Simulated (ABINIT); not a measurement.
**A GW run on BiOCl (P4/nmm) in ABINIT, with inputs changed**

A base run on BiOCl (P4/nmm), then changed inputs.

Program: ABINIT 10.8.3. Level of theory: LDA and many-body steps on it, plane waves. Results are calculated unless marked as measured.

### Step 1. The structure

The structure is tetragonal, space group P4/nmm (No. 129). The conventional cell has a = 3.886 Å, b = 3.886 Å, c = 7.349 Å, α = 90.00°, β = 90.00°, γ = 90.00°. Nearest to Bi lie 4 O at 2.31 Å and 4 Cl at 3.06 Å. Cl has 4 Bi at 3.06 Å nearest. Nearest to O lie 4 Bi at 2.31 Å. Farther neighbours and most contacts between anions are not listed.

The cell and positions come from the Crystallography Open Database and are kept as given unless a step says otherwise. Spin-orbit coupling is left out unless a step names it.

### Step 2. Screening, 4×4×2 mesh, 104 bands, screening to 108.8 eV

This step: ABINIT 10.8.3; RPA screening on LDA, plane waves, norm-conserving pseudopotentials.

The RPA dielectric matrix is built and inverted for each q.

Input file run.abi:

```
acell 3*1.0 Angstrom
rprim 
  3.885510000000 0.000000000000 0.000000000000
  0.000000000000 3.885510000000 0.000000000000
  0.000000000000 0.000000000000 7.348900000000
ntypat 3
znucl 83 17 8
natom 6
typat 1 1 2 2 3 3
xred 
  0.500000000000 0.000000000000 0.329040000000
  0.000000000000 0.500000000000 0.670960000000
  0.000000000000 0.500000000000 0.147200000000
  0.500000000000 0.000000000000 0.852800000000
  0.000000000000 0.000000000000 0.500000000000
  0.500000000000 0.500000000000 0.500000000000
pp_dirpath "pseudos"
pseudos "Bi.upf, Cl.upf, O.upf"
ecut 42
ngkpt 4 4 2
nshiftk 1
shiftk 0 0 0
kptopt 1
chksymbreak 0
istwfk *1
occopt 1
irdwfk 1
optdriver 3
nband 104
ecuteps 4
inclvkb 2
awtr 1
symchi 1
indata_prefix "in"
outdata_prefix "out"
tmpdata_prefix "tmp"
```

On the command line:

```sh
> OMP_NUM_THREADS=1 mpirun -n 16 abinit run.abi > log
```

The log of the run:

```text
.Version 10.8.3 of ABINIT. v10.8.2 released Aug 2026.

 Symmetries : space group P4/n m m (#129); Bravais tP (primitive tetrag.)
[... echo of the input left out ...]
== DATASET  1 ==================================================================
-   mpi_nproc: 16, omp_nthreads: 1 (-1 if OMP is not activated)

--- !DatasetInfo
iteration_state: {dtset: 1, }
dimensions: {natom: 6, nkpt: 12, mband: 104, nsppol: 1, nspinor: 1, nspden: 1, mpw: 9764, }
cutoff_energies: {ecut:  42.0, pawecutdg:  -1.0, }
electrons: {nelect:   7.20000000E+01, charge:   0.00000000E+00, occopt:   1.00000000E+00, tsmear:   1.00000000E-02, }

 SCREENING: Calculation of the susceptibility and dielectric matrices

 Based on a program developped by R.W. Godby, V. Olevano, G. Onida, and L. Reining.
 Incorporated in ABINIT by V. Olevano, G.-M. Rignanese, and M. Torrent.
.Using double precision arithmetic ; gwpc =  8

[... cell and pseudopotentials left out ...]
--------------------------------------------------------------------------------

 ==== K-mesh for the wavefunctions ====
 Number of points in the irreducible wedge :    12
[... list of points left out ...]
 Together with 16 symmetry operations and time-reversal symmetry
 yields    32 points in the full Brillouin Zone.

 ==== Q-mesh for the screening function ====
 Number of points in the irreducible wedge :    12
[... list of points left out ...]
 Together with 16 symmetry operations and time-reversal symmetry
 yields    32 points in the full Brillouin Zone.

 setmesh: FFT mesh size selected  =    30x   30x   54
          total number of points  =        48600

 vcoul_init : cutoff-mode = AUXILIARY_FUNCTION
 q-points for optical limit:   1
     1)      0.000010    0.000020    0.000030

- screening: taking advantage of time-reversal symmetry
- Maximum band index for partially occupied states nbvw = 36
- Remaining bands to be divided among processors   nbcw = 68
- Number of bands treated by each node ~4

 Number of electrons calculated from density =   72.0000; Expected =   72.0000
 average of density, n =  0.096165
 r_s =    1.3540
 omega_plasma =   29.9133 [eV]

 calculating chi0 at frequencies [eV] :
  1    0.000000E+00    0.000000E+00
  2    0.000000E+00    2.991330E+01

--------------------------------------------------------------------------------
  q-point number  1        q = ( 0.000000, 0.000000, 0.000000) [r.l.u.]
--------------------------------------------------------------------------------
[... chi0 elements left out ...]
 For q-point:  0.000010 0.000020 0.000030
  dielectric constant =   6.1722
  dielectric constant without local fields =   6.9991

  Average fulfillment of the sum rule on Im[epsilon] for q-point    1 :     47.17  [%]
[... wings left out ...]
  q-point number  2        q = ( 0.250000, 0.000000, 0.000000) [r.l.u.]
--------------------------------------------------------------------------------
[... chi0 elements left out ...]
  Average fulfillment of the sum rule on Im[epsilon] for q-point    2 :     57.11  [%]

 [... 10 further q-points ...]
```

Elapsed: 52 s, on 16 MPI ranks of Arm Neoverse V2, shared host; peak memory 8.4 GiB; 14 min of CPU time.

Numbers from this step:

```yaml
eps_infinity_with_local_fields_on_this_mesh_along_the_program_s_q_direction: 6.172
the_same_without_local_fields: 6.999
plasma_frequency: 29.91 eV
plane_waves_in_the_screening_matrix: 281
```

Local fields lower ε∞ by 12 %. On a Γ-centred mesh this coarse the value itself is usually too large, while a short band sum pulls it down.

### Step 3. Base

The self-energy is evaluated for the states that the input lists, and the levels follow from it, in one-shot runs by the linearised quasiparticle equation.

This step: G0W0 on LDA, plane waves, norm-conserving pseudopotentials.

Edit run.abi of step 2 so:

```diff
@@ -27,8 +27,19 @@
 irdwfk 1
-optdriver 3
+optdriver 4
 nband 104
+gwcalctyp 0
+ecutsigx 42
+symsigma 1
+nkptgw 3
+kptgw 
+  0.5000000000 0.0000000000 0.5000000000
+  0.0000000000 0.0000000000 0.5000000000
+  0.0000000000 0.0000000000 0.0000000000
+bdgw 
+  35 38
+  35 38
+  35 38
 ecuteps 4
-inclvkb 2
-awtr 1
-symchi 1
+irdscr 1
+ppmodel 1
 indata_prefix "in"
```

The log of the run:

```text
.Version 10.8.3 of ABINIT. v10.8.2 released Aug 2026.

 Symmetries : space group P4/n m m (#129); Bravais tP (primitive tetrag.)
[... echo of the input left out ...]
== DATASET  1 ==================================================================
-   mpi_nproc: 16, omp_nthreads: 1 (-1 if OMP is not activated)

--- !DatasetInfo
iteration_state: {dtset: 1, }
dimensions: {natom: 6, nkpt: 12, mband: 104, nsppol: 1, nspinor: 1, nspden: 1, mpw: 9764, }
cutoff_energies: {ecut:  42.0, pawecutdg:  -1.0, }
electrons: {nelect:   7.20000000E+01, charge:   0.00000000E+00, occopt:   1.00000000E+00, tsmear:   1.00000000E-02, }

 SIGMA: Calculation of the GW corrections

 Based on a program developped by R.W. Godby, V. Olevano, G. Onida, and L. Reining.
 Incorporated in ABINIT by V. Olevano, G.-M. Rignanese, and M. Torrent.
.Using double precision arithmetic ; gwpc =  8

[... cell and pseudopotentials left out ...]
--------------------------------------------------------------------------------

 ==== K-mesh for the wavefunctions ====
 Number of points in the irreducible wedge :    12
[... list of points left out ...]
 Together with 16 symmetry operations and time-reversal symmetry
 yields    32 points in the full Brillouin Zone.

 ==== Q-mesh for screening function ====
 Number of points in the irreducible wedge :    12
[... list of points left out ...]
 Together with 16 symmetry operations and time-reversal symmetry
 yields    32 points in the full Brillouin Zone.

 vcoul_init : cutoff-mode = AUXILIARY_FUNCTION
 q-points for optical limit:   1
     1)      0.000010    0.000020    0.000030
 setmesh: FFT mesh size selected  =    48x   48x   90
          total number of points  =       207360

 Number of electrons calculated from density =   72.0000; Expected =   72.0000
 average of density, n =  0.096165
 r_s =    1.3540
 omega_plasma =   29.9133 [eV]

 === KS Band Gaps ===
  >>>> For spin  1
   Minimum direct gap =   2.8601 [eV], located at k-point      :   0.0000  0.0000  0.5000
   Fundamental gap    =   2.5861 [eV], Top of valence bands at :   0.5000  0.0000  0.5000
                                       Bottom of conduction at :   0.0000  0.0000  0.5000
 SIGMA fundamental parameters:
 PLASMON POLE MODEL  1
 number of plane-waves for SigmaX                 9725
 number of plane-waves for SigmaC and W            281
 number of plane-waves for wavefunctions          9725
 number of bands                                   104
 number of independent spin polarizations            1
 number of spinorial components                      1
 number of k-points in IBZ                          12
 number of q-points in IBZ                          12
 number of symmetry operations                      16
 number of k-points in BZ                           32
 number of q-points in BZ                           32
 number of frequencies for dSigma/dE                 9
 frequency step for dSigma/dE [eV]                0.25
 number of omega for Sigma on real axis              0
 max omega for Sigma on real axis  [eV]           0.00
 zcut for avoiding poles [eV]                     0.10

 EPSILON^-1 parameters (SCR file):
 dimension of the eps^-1 matrix on file            281
 dimension of the eps^-1 matrix used               281
 number of plane-waves for wavefunctions          9725
 number of bands                                   104
 number of q-points in IBZ                          12
 number of frequencies                               2
 number of real frequencies                          1
 number of imag frequencies                          1

 matrix elements of self-energy operator (all in [eV])

 Perturbative Calculation

--- !SelfEnergy_ee
iteration_state: {dtset: 1, }
kpoint     : [   0.500,    0.000,    0.500, ]
spin       : 1
KS_gap     :    4.375
QP_gap     :    5.798
Delta_QP_KS:    1.422
data: !SigmaeeData |
     Band     E0 <VxcDFT>   SigX SigC(E0)      Z dSigC/dE  Sig(E)    E-E0       E
       35   5.512 -16.320 -19.745   3.224   0.793  -0.261 -16.479  -0.159   5.353
       36   5.512 -16.320 -19.745   3.224   0.793  -0.261 -16.479  -0.159   5.353
       37   9.888 -13.717  -9.350  -2.832   0.823  -0.215 -12.454   1.263  11.151
       38   9.888 -13.717  -9.350  -2.832   0.823  -0.215 -12.454   1.263  11.151

--- !SelfEnergy_ee
iteration_state: {dtset: 1, }
kpoint     : [   0.000,    0.000,    0.500, ]
spin       : 1
KS_gap     :    2.860
QP_gap     :    4.538
Delta_QP_KS:    1.678
data: !SigmaeeData |
     Band     E0 <VxcDFT>   SigX SigC(E0)      Z dSigC/dE  Sig(E)    E-E0       E
       35   5.188 -18.189 -22.226   4.174   0.775  -0.291 -18.083   0.106   5.294
       36   5.238 -14.798 -18.636   3.156   0.798  -0.253 -15.342  -0.545   4.694
[...]
--- !SelfEnergy_ee
iteration_state: {dtset: 1, }
kpoint     : [   0.000,    0.000,    0.000, ]
spin       : 1
KS_gap     :    3.801
QP_gap     :    5.075
Delta_QP_KS:    1.274
data: !SigmaeeData |
     Band     E0 <VxcDFT>   SigX SigC(E0)      Z dSigC/dE  Sig(E)    E-E0       E
[...]
36   4.798 -16.390 -19.850   3.397   0.789  -0.267 -16.440  -0.050   4.748
       37   8.599 -13.546  -9.222  -2.852   0.832  -0.202 -12.321   1.224   9.823
       38   9.271 -13.483  -9.206  -2.773   0.829  -0.207 -12.237   1.247  10.517

== END DATASET(S) ==============================================================
================================================================================

 -outvars: echo values of variables after computation  --------
           etotal      0.0000000000E+00
            nband         104
             nkpt          12
          spgroup         129
 [... the other variables as echoed above ...]

 Calculation completed.
```

It took 9.9 s on 16 MPI ranks; peak memory 3.9 GiB.

This step gave:

```yaml
g0w0_gap_on_the_points_computed: 3.879 eV
starting_gap_on_the_mesh: 2.586 eV
k_of_the_valence_top: 0.5, 0, 0.5
k_of_the_conduction_bottom: 0, 0, 0.5
z_at_the_valence_top: 0.793
z_at_the_conduction_bottom: 0.835
least_direct_g0w0_gap_on_the_computed_points: 3.938 eV
```

The gap on the mesh goes from 2.59 eV to 3.88 eV, a correction of +1.29 eV.

### Step 4. Smaller part of the screening matrix

Edit run.abi of step 3 so:

```diff
@@ -41,3 +41,3 @@
   35 38
-ecuteps 4
+ecuteps 1
 irdscr 1
```

The log of the run:

```text
.Version 10.8.3 of ABINIT. v10.8.2 released Aug 2026.

 Symmetries : space group P4/n m m (#129); Bravais tP (primitive tetrag.)
[... echo of the input left out ...]
== DATASET  1 ==================================================================
-   mpi_nproc: 16, omp_nthreads: 1 (-1 if OMP is not activated)

--- !DatasetInfo
iteration_state: {dtset: 1, }
dimensions: {natom: 6, nkpt: 12, mband: 104, nsppol: 1, nspinor: 1, nspden: 1, mpw: 9764, }
cutoff_energies: {ecut:  42.0, pawecutdg:  -1.0, }
electrons: {nelect:   7.20000000E+01, charge:   0.00000000E+00, occopt:   1.00000000E+00, tsmear:   1.00000000E-02, }

 SIGMA: Calculation of the GW corrections

 Based on a program developped by R.W. Godby, V. Olevano, G. Onida, and L. Reining.
 Incorporated in ABINIT by V. Olevano, G.-M. Rignanese, and M. Torrent.
.Using double precision arithmetic ; gwpc =  8

[... cell and pseudopotentials left out ...]
--------------------------------------------------------------------------------

 ==== K-mesh for the wavefunctions ====
 Number of points in the irreducible wedge :    12
[... list of points left out ...]
 Together with 16 symmetry operations and time-reversal symmetry
 yields    32 points in the full Brillouin Zone.

 ==== Q-mesh for screening function ====
 Number of points in the irreducible wedge :    12
[... list of points left out ...]
 Together with 16 symmetry operations and time-reversal symmetry
 yields    32 points in the full Brillouin Zone.

 vcoul_init : cutoff-mode = AUXILIARY_FUNCTION
 q-points for optical limit:   1
     1)      0.000010    0.000020    0.000030
 setmesh: FFT mesh size selected  =    48x   48x   90
          total number of points  =       207360

 Number of electrons calculated from density =   72.0000; Expected =   72.0000
[...]
number of plane-waves for wavefunctions          9725
 number of bands                                   104
 number of q-points in IBZ                          12
 number of frequencies                               2
 number of real frequencies                          1
 number of imag frequencies                          1

 matrix elements of self-energy operator (all in [eV])

 Perturbative Calculation

--- !SelfEnergy_ee
iteration_state: {dtset: 1, }
kpoint     : [   0.500,    0.000,    0.500, ]
spin       : 1
KS_gap     :    4.375
QP_gap     :    5.889
Delta_QP_KS:    1.514
data: !SigmaeeData |
     Band     E0 <VxcDFT>   SigX SigC(E0)      Z dSigC/dE  Sig(E)    E-E0       E
       35   5.512 -16.320 -19.745   2.989   0.824  -0.214 -16.679  -0.360   5.153
       36   5.512 -16.320 -19.745   2.989   0.824  -0.214 -16.679  -0.360   5.153
       37   9.888 -13.717  -9.350  -2.992   0.839  -0.191 -12.563   1.154  11.042
[...]
--- !SelfEnergy_ee
iteration_state: {dtset: 1, }
kpoint     : [   0.000,    0.000,    0.500, ]
spin       : 1
KS_gap     :    2.860
QP_gap     :    4.429
Delta_QP_KS:    1.569
data: !SigmaeeData |
     Band     E0 <VxcDFT>   SigX SigC(E0)      Z dSigC/dE  Sig(E)    E-E0       E
[...]
--- !SelfEnergy_ee
iteration_state: {dtset: 1, }
kpoint     : [   0.000,    0.000,    0.000, ]
spin       : 1
KS_gap     :    3.801
QP_gap     :    5.293
Delta_QP_KS:    1.492
data: !SigmaeeData |
     Band     E0 <VxcDFT>   SigX SigC(E0)      Z dSigC/dE  Sig(E)    E-E0       E
[...]
37   8.599 -13.546  -9.222  -2.975   0.844  -0.185 -12.407   1.138   9.737
       38   9.271 -13.483  -9.206  -2.801   0.842  -0.188 -12.240   1.243  10.514

== END DATASET(S) ==============================================================
================================================================================

 -outvars: echo values of variables after computation  --------
           etotal      0.0000000000E+00
            nband         104
             nkpt          12
          spgroup         129
 [... the other variables as echoed above ...]

 Calculation completed.
```

Elapsed: 7.1 s, on 16 MPI ranks; peak memory 4.5 GiB.

Numbers from this step:

- G0W0 gap on the points computed: 3.955 eV
- starting gap on the mesh: 2.586 eV
- k of the valence top: 0.5, 0, 0.5
- k of the conduction bottom: 0, 0, 0.5
- Z at the valence top: 0.824
- Z at the conduction bottom: 0.845
- least direct G0W0 gap on the computed points: 4.318 eV

### Step 5. Broadening of the poles

Edit run.abi of step 4 so:

```diff
@@ -41,5 +41,6 @@
   35 38
-ecuteps 1
+ecuteps 4
 irdscr 1
 ppmodel 1
+zcut 0.01 eV
 indata_prefix "in"
```

The log of the run:

```text
.Version 10.8.3 of ABINIT. v10.8.2 released Aug 2026.

 Symmetries : space group P4/n m m (#129); Bravais tP (primitive tetrag.)
[... echo of the input left out ...]
== DATASET  1 ==================================================================
-   mpi_nproc: 16, omp_nthreads: 1 (-1 if OMP is not activated)

--- !DatasetInfo
iteration_state: {dtset: 1, }
dimensions: {natom: 6, nkpt: 12, mband: 104, nsppol: 1, nspinor: 1, nspden: 1, mpw: 9764, }
cutoff_energies: {ecut:  42.0, pawecutdg:  -1.0, }
[...]
Band     E0 <VxcDFT>   SigX SigC(E0)      Z dSigC/dE  Sig(E)    E-E0       E
[...]
37   8.599 -13.546  -9.222  -2.852   0.832  -0.202 -12.321   1.224   9.823
       38   9.271 -13.483  -9.206  -2.773   0.828  -0.207 -12.237   1.247  10.517

== END DATASET(S) ==============================================================
================================================================================

 -outvars: echo values of variables after computation  --------
           etotal      0.0000000000E+00
            nband         104
             nkpt          12
          spgroup         129
 [... the other variables as echoed above ...]

 Calculation completed.
```

It took 10 s on 16 MPI ranks; peak memory 3.9 GiB.

This step gave:

- G0W0 gap on the points computed: 3.879 eV
- starting gap on the mesh: 2.586 eV
- k of the valence top: 0.5, 0, 0.5
- k of the conduction bottom: 0, 0, 0.5
- least direct G0W0 gap on the computed points: 3.938 eV

Against G0W0 in ABINIT (4×4×2 mesh, 104 bands, screening to 108.8 eV, Godby-Needs plasmon pole), the gap moves by +0.000 eV.

(Continued in part 2 of 2.)

[Paths, hosts, dates, memory and timing lines, banners, echoed tables and standing remarks are left out of the program output.]

[Logs are printed without paths, hosts, clocks, repeated set-up lines and the standing remarks that a program may print on its own settings, such as how far it seeks lower states.]

[Runs of the session that timed out or met a known fault of the program may be left out.]

[Hosts, paths, dates, database ids (printed as entryN), source tags and the programs' standing remarks are cut or masked in the printed files.]

[G0W0 gaps are taken among the corrected bands and points alone; a level outside them can change the order at an edge.]

[Where the unnamed code stands beside ABINIT at settings called matched, ABINIT's density can come from a denser mesh and the files from another edition; pairs whose starting gaps differed by over 0.03 eV were left out, so agreement reads better than it is.]
